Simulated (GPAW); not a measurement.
Planning a run of GPAW 26.7.0 on P2Ir (P2_1/c). The input:

```python
import json
import numpy as np
from gpaw.mpi import world
from gpaw import GPAW

path = [[0.000000, 0.000000, 0.000000],
    [0.000000, 0.062500, 0.000000],
    [0.000000, 0.125000, 0.000000],
    [0.000000, 0.187500, 0.000000],
    [0.000000, 0.250000, 0.000000],
    [0.000000, 0.312500, 0.000000],
    [0.000000, 0.375000, 0.000000],
    [0.000000, 0.437500, 0.000000],
    [0.000000, 0.500000, 0.000000],
    [0.000000, 0.500000, 0.062500],
    [0.000000, 0.500000, 0.125000],
    [0.000000, 0.500000, 0.187500],
    [0.000000, 0.500000, 0.250000],
    [0.000000, 0.500000, 0.312500],
    [0.000000, 0.500000, 0.375000],
    [0.000000, 0.500000, 0.437500],
    [0.000000, 0.500000, 0.500000],
    [0.000000, 0.437500, 0.500000],
    [0.000000, 0.375000, 0.500000],
    [0.000000, 0.312500, 0.500000],
    [0.000000, 0.250000, 0.500000],
    [0.000000, 0.187500, 0.500000],
    [0.000000, 0.125000, 0.500000],
    [0.000000, 0.062500, 0.500000],
    [0.000000, 0.000000, 0.500000],
    [0.000000, 0.000000, 0.437500],
    [0.000000, 0.000000, 0.375000],
    [0.000000, 0.000000, 0.312500],
    [0.000000, 0.000000, 0.250000],
    [0.000000, 0.000000, 0.187500],
    [0.000000, 0.000000, 0.125000],
    [0.000000, 0.000000, 0.062500],
    [0.000000, 0.000000, 0.000000],
    [-0.062500, 0.000000, 0.062500],
    [-0.125000, 0.000000, 0.125000],
    [-0.187500, 0.000000, 0.187500],
    [-0.250000, 0.000000, 0.250000],
    [-0.312500, 0.000000, 0.312500],
    [-0.375000, 0.000000, 0.375000],
    [-0.437500, 0.000000, 0.437500],
    [-0.500000, 0.000000, 0.500000],
    [-0.500000, 0.062500, 0.500000],
    [-0.500000, 0.125000, 0.500000],
    [-0.500000, 0.187500, 0.500000],
    [-0.500000, 0.250000, 0.500000],
    [-0.500000, 0.312500, 0.500000],
    [-0.500000, 0.375000, 0.500000],
    [-0.500000, 0.437500, 0.500000],
    [-0.500000, 0.500000, 0.500000],
    [-0.437500, 0.500000, 0.437500],
    [-0.375000, 0.500000, 0.375000],
    [-0.312500, 0.500000, 0.312500],
    [-0.250000, 0.500000, 0.250000],
    [-0.187500, 0.500000, 0.187500],
    [-0.125000, 0.500000, 0.125000],
    [-0.062500, 0.500000, 0.062500],
    [0.000000, 0.500000, 0.000000],
    [-0.062500, 0.500000, 0.000000],
    [-0.125000, 0.500000, 0.000000],
    [-0.187500, 0.500000, 0.000000],
    [-0.250000, 0.500000, 0.000000],
    [-0.312500, 0.500000, 0.000000],
    [-0.375000, 0.500000, 0.000000],
    [-0.437500, 0.500000, 0.000000],
    [-0.500000, 0.500000, 0.000000],
    [-0.500000, 0.437500, 0.000000],
    [-0.500000, 0.375000, 0.000000],
    [-0.500000, 0.312500, 0.000000],
    [-0.500000, 0.250000, 0.000000],
    [-0.500000, 0.187500, 0.000000],
    [-0.500000, 0.125000, 0.000000],
    [-0.500000, 0.062500, 0.000000],
    [-0.500000, 0.000000, 0.000000],
    [-0.437500, 0.000000, 0.000000],
    [-0.375000, 0.000000, 0.000000],
    [-0.312500, 0.000000, 0.000000],
    [-0.250000, 0.000000, 0.000000],
    [-0.187500, 0.000000, 0.000000],
    [-0.125000, 0.000000, 0.000000],
    [-0.062500, 0.000000, 0.000000],
    [0.000000, 0.000000, 0.000000]]
calc = GPAW('gs.gpw').fixed_density(kpts=path,
    symmetry='off',
    nbands=60,
    convergence={'bands': 56},
    txt='bands.txt')
res = {}
kpts = calc.get_ibz_k_points()
res['kpts'] = kpts
res['eigenvalues'] = [calc.get_eigenvalues(kpt=k) for k in range(len(kpts))]
res['n_electrons'] = calc.get_number_of_electrons()

if world.rank == 0:
    with open('result.json', 'w') as f:
        json.dump(res, f, default=lambda x: x.tolist())
```

```sh
mpirun -n 8 gpaw python run.py
```

Question: How long will it take on 8 MPI ranks of Arm Neoverse V1, shared host, and how much memory?

It took 1.8 min; on shared hardware allow 53 s to 3.6 min. Peak host memory was 2.2 GiB.

[Paths, hosts, dates, memory and timing lines, banners, echoed tables and standing remarks are left out of the program output.]

[Logs are printed without paths, hosts, clocks, repeated set-up lines and the standing remarks that a program may print on its own settings, such as how far it seeks lower states.]

[Runs of the session that timed out or met a known fault of the program may be left out.]

[Hosts, paths, dates, database ids (printed as entryN), source tags and the programs' standing remarks are cut or masked in the printed files.]
